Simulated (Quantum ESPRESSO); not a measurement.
## K: heat capacity C_V against temperature, fitted and tested on a withheld row

The database entry behind the starting cell lists a temperature near 5 K, so it need not match the best structure at ambient conditions.

System: K, 1 K in the cell, space group Im-3m. Cell as run: a = 4.577, b = 4.577, c = 4.577 Å, angles 109.5, 109.5, 109.5°, 1 atoms. From the study “K (Im-3m): phonons and their coupling to the electrons”.

Method: DFT PBE, scalar-relativistic, plane waves, PseudoDojo norm-conserving pseudopotentials (Quantum ESPRESSO 7.5). Settings shared by all rows: cutoff 74 Ry, 12×12×12 k-mesh, Marzari-Vanderbilt occupations, smearing width 0.02 Ry, 4×4×4 q-mesh, acoustic sum rule “crystal”, DOS mesh 12×12×12. These are harmonic frequencies at zero temperature: anharmonic shifts and linewidths and thermal expansion are left out.

Harmonic thermodynamic functions per atom, summed over the density of states scaled to three modes an atom; melting is ignored.

Results; the value marked ? is withheld:

```
temperature (K)  heat capacity C_V (J/mol-atom/K)
              0                              0.00
             50                             20.78
            100                             23.78
            200                             24.64
            300                                 ?
            400                             24.87
            500                             24.90
            600                             24.91
            700                             24.92
            800                             24.92
            900                             24.93
           1000                             24.93
```

What heat capacity C_V should the row at temperature = 300 K hold? Fit a suitable law to the other rows.

**Law.** At high temperature the harmonic heat capacity approaches 3R as C_V = 3R (1 − Θ²/20T² + b/T⁴), a parabola in 1/T², with Θ the second-moment Debye temperature. Only rows above 0.85 × 3R are used. In symbols, C_V = c0 + c1 w + c2 w², w = 10⁴/T², with heat capacity C_V in J/mol-atom/K.

**Fit.** Least squares on 9 rows gives c0 = 24.9443, c1 = -1.2282 and c2 = 0.063842.

```
temperature (K)         w  computed     fit  computed − fit
            100         1     23.78  23.780           0.000
            200      0.25     24.64  24.641          -0.001
            400    0.0625     24.87  24.868           0.002
            500      0.04     24.90  24.895           0.005
            600  0.027778     24.91  24.910           0.000
            700  0.020408     24.92  24.919           0.001
            800  0.015625     24.92  24.925          -0.005
            900  0.012346     24.93  24.929           0.001
           1000      0.01     24.93  24.932          -0.002
```

The intercept, 24.94, stands against 3R = 24.94 J/(mol K). From the linear term, Θ = √(−20 × 10⁴ c1 / c0) = 99.2 K.

**Prediction.** At temperature = 300 K, w = 0.11111, so the law predicts 24.809 J/mol-atom/K. The computed value is 24.81 J/mol-atom/K, within one unit of its last digit of the prediction. The row lies between fitted rows, so this is an interpolation. The miss is of the size of the rounding of the printed values.

Measured cost of this study's runs, whether or not they are used above (PBE, K, 1 atom, k-mesh 12×12×12, cutoff 74 Ry, q-mesh 4×4×4), on shared hosts:

| program | run | hardware | wall time |
| --- | --- | --- | --- |
| Quantum ESPRESSO's ph.x | phonons by linear response | 4 MPI ranks of Intel Xeon at 2.70GHz | 64 min |
| Quantum ESPRESSO's matdyn.x | phonon density of states, Eliashberg function | 1 thread of Intel Xeon at 2.70GHz | 4.5 s |

Each time is that of one step. Some steps read the files of earlier runs, which need not all be listed here.

[Host names and launcher messages were left out of these logs when they were recorded.]

[Logs are printed without paths, hosts, clocks, repeated set-up lines and the standing remarks that a program may print on its own settings, such as how far it seeks lower states.]

[Hosts, paths, dates, database ids (printed as entryN), source tags and the programs' standing remarks are cut or masked in the printed files.]
